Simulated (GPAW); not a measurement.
# Quasiparticle gap of MoSe2 (P6_3/mmc) in GPAW

How does a plane-wave GW calculation on MoSe2 (P6_3/mmc) run from the first input to the gap?

Program: GPAW 26.7.0. Level of theory: PBE and many-body steps on it, plane waves. Results are calculated unless marked as measured.

Most raw output is cut from this account.

The database entry behind the starting cell has ideal inner coordinates that were not refined, so it need not match the best structure at ambient conditions.

## Step 1: Starting point

Symmetry: P6_3/mmc, No. 194, hexagonal system. Conventional cell: a = 3.288 Å, b = 3.288 Å, c = 12.900 Å, α = 90.00°, β = 90.00°, γ = 120.00°. Nearest to Mo lie 6 Se at 2.49 Å. Nearest to Se lie 3 Mo at 2.49 Å. Farther neighbours and most contacts between anions are not listed.

The cell and positions come from the Crystallography Open Database and are kept as given unless a step says otherwise.

## Step 2: Ground state

This step: GPAW 26.7.0; DFT, PBE, plane waves, PAW.

The ground-state density comes first.

The input, run.py:

```python
import json
import numpy as np
from gpaw.mpi import world
from ase import Atoms
from gpaw import GPAW, PW, FermiDirac

atoms = Atoms(['Mo', 'Mo', 'Se', 'Se', 'Se', 'Se'],
    cell=[[3.2880000000, 0.0000000000, 0.0000000000],
      [-1.6440000000, 2.8474915276, 0.0000000000],
      [0.0000000000, 0.0000000000, 12.9000000000]],
    scaled_positions=[[0.3333333333, 0.6666666667, 0.2500000000],
      [0.6666666667, 0.3333333333, 0.7500000000],
      [0.3333333333, 0.6666666667, 0.6250000000],
      [0.6666666667, 0.3333333333, 0.1250000000],
      [0.3333333333, 0.6666666667, 0.8750000000],
      [0.6666666667, 0.3333333333, 0.3750000000]],
    pbc=(True, True, True))
calc = GPAW(mode=PW(450),
    xc='PBE',
    kpts={'size': (9, 9, 2), 'gamma': True},
    occupations=FermiDirac(0.001),
    nbands=-9,
    convergence={'density': 1e-6, 'bands': -3},
    maxiter=100,
    txt='gs.txt')
atoms.calc = calc
res = {'energy': atoms.get_potential_energy()}
kpts = calc.get_ibz_k_points()
res['kpts'] = kpts
res['eigenvalues'] = [calc.get_eigenvalues(kpt=k) for k in range(len(kpts))]
res['n_electrons'] = calc.get_number_of_electrons()
calc.write('gs.gpw')

if world.rank == 0:
    with open('result.json', 'w') as f:
        json.dump(res, f, default=lambda x: x.tolist())
```

The run is started by

```console
$ mpirun -n 8 gpaw python run.py
```

It took 11 s on 8 MPI ranks of Arm Neoverse V2, shared host; peak memory 1.5 GiB.

Numbers from this step:

- total energy: -40.33 eV
- gap: 0.8685 eV
- k of the valence top: 0, 0, 0
- k of the conduction bottom: 0.3333, 0.3333, 0
- least direct gap: 1.361 eV

The gap is indirect, with the least direct gap 0.49 eV higher.

## Step 3: Bands along the symmetry lines

Levels along a band path, at the cheap level, show where the edges lie and whether the meshes to come will hold them.

The input, run.py:

```python
import json
import numpy as np
from gpaw.mpi import world
from gpaw import GPAW

path = [[0.000000, 0.000000, 0.000000],
    [0.062500, 0.000000, 0.000000],
    [0.125000, 0.000000, 0.000000],
    [0.187500, 0.000000, 0.000000],
    [0.250000, 0.000000, 0.000000],
    [0.312500, 0.000000, 0.000000],
    [0.375000, 0.000000, 0.000000],
    [0.437500, 0.000000, 0.000000],
    [0.500000, 0.000000, 0.000000],
    [0.479167, 0.041667, 0.000000],
    [0.458333, 0.083333, 0.000000],
    [0.437500, 0.125000, 0.000000],
    [0.416667, 0.166667, 0.000000],
    [0.395833, 0.208333, 0.000000],
    [0.375000, 0.250000, 0.000000],
    [0.354167, 0.291667, 0.000000],
    [0.333333, 0.333333, 0.000000],
    [0.291667, 0.291667, 0.000000],
    [0.250000, 0.250000, 0.000000],
    [0.208333, 0.208333, 0.000000],
    [0.166667, 0.166667, 0.000000],
    [0.125000, 0.125000, 0.000000],
    [0.083333, 0.083333, 0.000000],
    [0.041667, 0.041667, 0.000000],
    [0.000000, 0.000000, 0.000000],
    [0.000000, 0.000000, 0.062500],
    [0.000000, 0.000000, 0.125000],
    [0.000000, 0.000000, 0.187500],
    [0.000000, 0.000000, 0.250000],
    [0.000000, 0.000000, 0.312500],
    [0.000000, 0.000000, 0.375000],
    [0.000000, 0.000000, 0.437500],
    [0.000000, 0.000000, 0.500000],
    [0.062500, 0.000000, 0.500000],
    [0.125000, 0.000000, 0.500000],
    [0.187500, 0.000000, 0.500000],
    [0.250000, 0.000000, 0.500000],
    [0.312500, 0.000000, 0.500000],
    [0.375000, 0.000000, 0.500000],
    [0.437500, 0.000000, 0.500000],
    [0.500000, 0.000000, 0.500000],
    [0.479167, 0.041667, 0.500000],
    [0.458333, 0.083333, 0.500000],
    [0.437500, 0.125000, 0.500000],
    [0.416667, 0.166667, 0.500000],
    [0.395833, 0.208333, 0.500000],
    [0.375000, 0.250000, 0.500000],
    [0.354167, 0.291667, 0.500000],
    [0.333333, 0.333333, 0.500000],
    [0.291667, 0.291667, 0.500000],
    [0.250000, 0.250000, 0.500000],
    [0.208333, 0.208333, 0.500000],
    [0.166667, 0.166667, 0.500000],
    [0.125000, 0.125000, 0.500000],
    [0.083333, 0.083333, 0.500000],
    [0.041667, 0.041667, 0.500000],
    [0.000000, 0.000000, 0.500000],
    [0.500000, 0.000000, 0.500000],
    [0.500000, 0.000000, 0.437500],
    [0.500000, 0.000000, 0.375000],
    [0.500000, 0.000000, 0.312500],
    [0.500000, 0.000000, 0.250000],
    [0.500000, 0.000000, 0.187500],
    [0.500000, 0.000000, 0.125000],
    [0.500000, 0.000000, 0.062500],
    [0.500000, -0.000000, 0.000000],
    [0.333333, 0.333333, 0.500000],
    [0.333333, 0.333333, 0.437500],
    [0.333333, 0.333333, 0.375000],
    [0.333333, 0.333333, 0.312500],
    [0.333333, 0.333333, 0.250000],
    [0.333333, 0.333333, 0.187500],
    [0.333333, 0.333333, 0.125000],
    [0.333333, 0.333333, 0.062500],
    [0.333333, 0.333333, 0.000000]]
calc = GPAW('gs.gpw').fixed_density(kpts=path,
    symmetry='off',
    nbands=36,
    convergence={'bands': 32},
    txt='bands.txt')
res = {}
kpts = calc.get_ibz_k_points()
res['kpts'] = kpts
res['eigenvalues'] = [calc.get_eigenvalues(kpt=k) for k in range(len(kpts))]
res['n_electrons'] = calc.get_number_of_electrons()

if world.rank == 0:
    with open('result.json', 'w') as f:
        json.dump(res, f, default=lambda x: x.tolist())
```

The run is started by

```console
$ mpirun -n 8 gpaw python run.py
```

Elapsed: 20 s, on 8 MPI ranks; peak memory 1.7 GiB.

Numbers from this step:

- gap: 0.8685 eV
- k of the valence top: 0, 0, 0
- k of the conduction bottom: 0.3333, 0.3333, 0
- least direct gap: 1.361 eV

The gap is 0.869 eV, as in the run before at this level.

Electronic bands along the path, in eV, zero at the top of the highest filled band:

| point | band 23 | band 24 | band 25 | band 26 | band 27 | band 28 | band 29 | band 30 |
| --- | --- | --- | --- | --- | --- | --- | --- | --- |
| Γ | -1.82 | -1.08 | -0.88 | 0.00 | 2.40 | 2.40 | 2.45 | 2.45 |
| halfway | -2.09 | -1.37 | -1.33 | -1.25 | 1.19 | 1.73 | 1.94 | 1.95 |
| M | -1.41 | -1.32 | -1.21 | -1.21 | 1.34 | 1.39 | 1.70 | 1.96 |
| halfway | -2.50 | -2.11 | -0.94 | -0.77 | 1.24 | 1.34 | 2.04 | 2.19 |
| K | -2.45 | -2.45 | -0.66 | -0.49 | 0.87 | 0.87 | 1.75 | 2.65 |
| halfway | -1.55 | -1.31 | -1.30 | -1.30 | 0.88 | 1.61 | 1.65 | 1.65 |
| Γ | -1.82 | -1.08 | -0.88 | 0.00 | 2.40 | 2.40 | 2.45 | 2.45 |
| halfway | -1.82 | -1.64 | -0.49 | -0.05 | 2.41 | 2.41 | 2.44 | 2.44 |
| A | -1.84 | -1.84 | -0.20 | -0.20 | 2.42 | 2.42 | 2.42 | 2.42 |
| halfway | -1.82 | -1.82 | -1.25 | -1.25 | 1.51 | 1.51 | 1.83 | 1.83 |
| L | -1.31 | -1.31 | -1.26 | -1.26 | 1.36 | 1.36 | 1.85 | 1.85 |
| halfway | -2.36 | -2.36 | -0.85 | -0.85 | 1.29 | 1.29 | 2.09 | 2.09 |
| H | -2.59 | -2.59 | -0.59 | -0.59 | 0.87 | 0.87 | 2.20 | 2.20 |
| halfway | -1.49 | -1.49 | -1.30 | -1.30 | 1.19 | 1.19 | 1.74 | 1.74 |
| A | -1.84 | -1.84 | -0.20 | -0.20 | 2.42 | 2.42 | 2.42 | 2.42 |
| jump to L | -1.31 | -1.31 | -1.26 | -1.26 | 1.36 | 1.36 | 1.85 | 1.85 |
| halfway | -1.38 | -1.30 | -1.24 | -1.23 | 1.35 | 1.38 | 1.75 | 1.93 |
| M | -1.41 | -1.32 | -1.21 | -1.21 | 1.34 | 1.39 | 1.70 | 1.96 |
| jump to H | -2.59 | -2.59 | -0.59 | -0.59 | 0.87 | 0.87 | 2.20 | 2.20 |
| halfway | -2.51 | -2.51 | -0.64 | -0.52 | 0.87 | 0.87 | 1.88 | 2.57 |
| K | -2.45 | -2.45 | -0.66 | -0.49 | 0.87 | 0.87 | 1.75 | 2.65 |

## Step 4: Empty states on the mesh, 6×6×2 mesh, 170 bands

The sums over transitions need many empty states on a uniform mesh; this step solves for them.

The input, run.py:

```python
import json
import numpy as np
from gpaw.mpi import world
from gpaw import GPAW

calc = GPAW('gs.gpw').fixed_density(kpts={'size': (6, 6, 2), 'gamma': True},
    nbands=198,
    convergence={'bands': 170},
    update_fermi_level=True,
    txt='nscf.txt')
calc.write('full.gpw', mode='all')
res = {}
kpts = calc.get_ibz_k_points()
res['kpts'] = kpts
res['eigenvalues'] = [calc.get_eigenvalues(kpt=k) for k in range(len(kpts))]
res['n_electrons'] = calc.get_number_of_electrons()

if world.rank == 0:
    with open('result.json', 'w') as f:
        json.dump(res, f, default=lambda x: x.tolist())
```

The run is started by

```console
$ mpirun -n 8 gpaw python run.py
```

Run time: 46 s. Hardware: 8 MPI ranks; peak memory 1.8 GiB; 5.2 min of CPU time.

Numbers from this step:

```
gap                                                           : 0.8685 eV
k of the valence top                                          : 0, 0, 0
k of the conduction bottom                                    : 0.3333, 0.3333, 0
least direct gap                                              : 1.361 eV
k points computed                                             : 14
lowest point of the top converged band, above the valence top : 54.6425 eV
```

On this mesh the gap is 0.869 eV.

## Step 5: Screening and self-energy, 6×6×2 mesh, 160 bands, screening to 70 eV

G0W0 replaces the xc potential by the self-energy, built once from these orbitals. Only a window of levels is corrected, while the sums run over the empty bands that the input names.

This step: G0W0 on PBE, plane waves, PAW.

The input, run.py:

```python
import json
import numpy as np
from gpaw.mpi import world
from gpaw.response.g0w0 import G0W0

gw = G0W0('full.gpw',
    filename='gw',
    kpts=[0, 8],
    bands=(24, 28),
    ecut=70,
    nbands=160,
    integrate_gamma='WS',
    ppa=True)
gw.calculate()
res = {mode: {k: v for k, v in r.items() if k != 'sigma_eskwn'}
       for mode, r in gw.all_results.items()}

if world.rank == 0:
    with open('result.json', 'w') as f:
        json.dump(res, f, default=lambda x: x.tolist())
```

The run is started by

```console
$ mpirun -n 8 gpaw python run.py
```

Run time: 2.2 min. Hardware: 8 MPI ranks; peak memory 3.1 GiB; 15 min of CPU time.

Numbers from this step:

| Item | Value |
| --- | --- |
| G0W0 gap on the points computed | 1.421 eV |
| least direct G0W0 gap on the computed points | 1.871 eV |
| Z at the valence top | 0.7825 |
| Z at the conduction bottom | 0.7773 |
| starting gap on the mesh | 0.8685 eV |
| k of the valence top | 0, 0, 0 |
| k of the conduction bottom | 0.3333, 0.3333, 0 |

The gap on the mesh goes from 0.87 eV to 1.42 eV, a correction of +0.55 eV.

Limits: finite bands, cutoff and mesh; no spin-orbit coupling; coarse k mesh. v1 is the top filled band, c1 the lowest empty one. Levels before and after the correction, in eV, zero at the valence-band top of each column:

|  | conduction bottom | valence top |
| --- | --- | --- |
| Kohn-Sham | 0.87 | 0.00 |
| G0W0 | 1.42 | 0.00 |

|  | level | energy (eV) |
| --- | --- | --- |
| Kohn-Sham | Γ v2 | -0.876 |
| Kohn-Sham | Γ v1 | 0.000 |
| Kohn-Sham | Γ c1-c2 | 2.401 |
| Kohn-Sham | (0.333 0.333 0) v2 | -0.662 |
| Kohn-Sham | (0.333 0.333 0) v1 | -0.492 |
| Kohn-Sham | (0.333 0.333 0) c1-c2 | 0.869 |
| G0W0 | Γ v2 | -1.500 |
| G0W0 | Γ v1 | 0.000 |
| G0W0 | Γ c1-c2 | 2.735 |
| G0W0 | (0.333 0.333 0) v2 | -0.681 |
| G0W0 | (0.333 0.333 0) v1 | -0.450 |
| G0W0 | (0.333 0.333 0) c1-c2 | 1.421 |

## Step 6: Where the time went

Times are wall times on 8 MPI ranks of Arm Neoverse V2, shared host, good to a factor of about two.

| step | time | share | memory (GiB) |
| --- | --- | --- | --- |
| ground state | 11 s | 5 % | 1.5 |
| bands along the symmetry lines | 20 s | 10 % | 1.7 |
| empty states on the mesh | 46 s | 22 % | 1.8 |
| screening and self-energy | 2.2 min | 63 % | 3.1 |

## Step 7: Outcome

```json
{
 "PBE gap": "0.87 eV, indirect",
 "G0W0 gap on the mesh": "1.42 eV",
 "GW settings": "6×6×2 mesh, 160 bands, screening to 70 eV, Godby-Needs plasmon pole",
 "known limits": "not at the basis limit; no spin-orbit coupling; coarse k mesh"
}
```

In words: G0W0 moves the gap on the mesh from 0.87 eV to 1.42 eV (+0.55 eV), with Z of 0.78 and 0.78 at the edges. Only 2 of the mesh's irreducible points were corrected, so a valley elsewhere could overtake. The dearest step here is «screening and self-energy». Bands and cutoff are finite, so the gap is not at the basis limit. The miss can reach some tenths of an eV and take either sign; the mesh is an error of its own. These stock PAW sets were not made for GW; the filled d or f shell of Se lies in the frozen core, which bears on start and correction. In the G0W0 run levels were corrected at 2 k points alone, so a gap called «on the mesh» is the least over those, and an edge elsewhere would be missed. The 6×6×2 mesh is coarse for this cell, which bears on the long-range parts of exchange and screening. The many-body steps are scalar-relativistic: spin-orbit coupling is not in them.

[Paths, hosts, dates, memory and timing lines, banners, echoed tables and standing remarks are left out of the program output.]

[Logs are printed without paths, hosts, clocks, repeated set-up lines and the standing remarks that a program may print on its own settings, such as how far it seeks lower states.]

[Runs of the session that timed out or met a known fault of the program may be left out.]

[Hosts, paths, dates, database ids (printed as entryN), source tags and the programs' standing remarks are cut or masked in the printed files.]
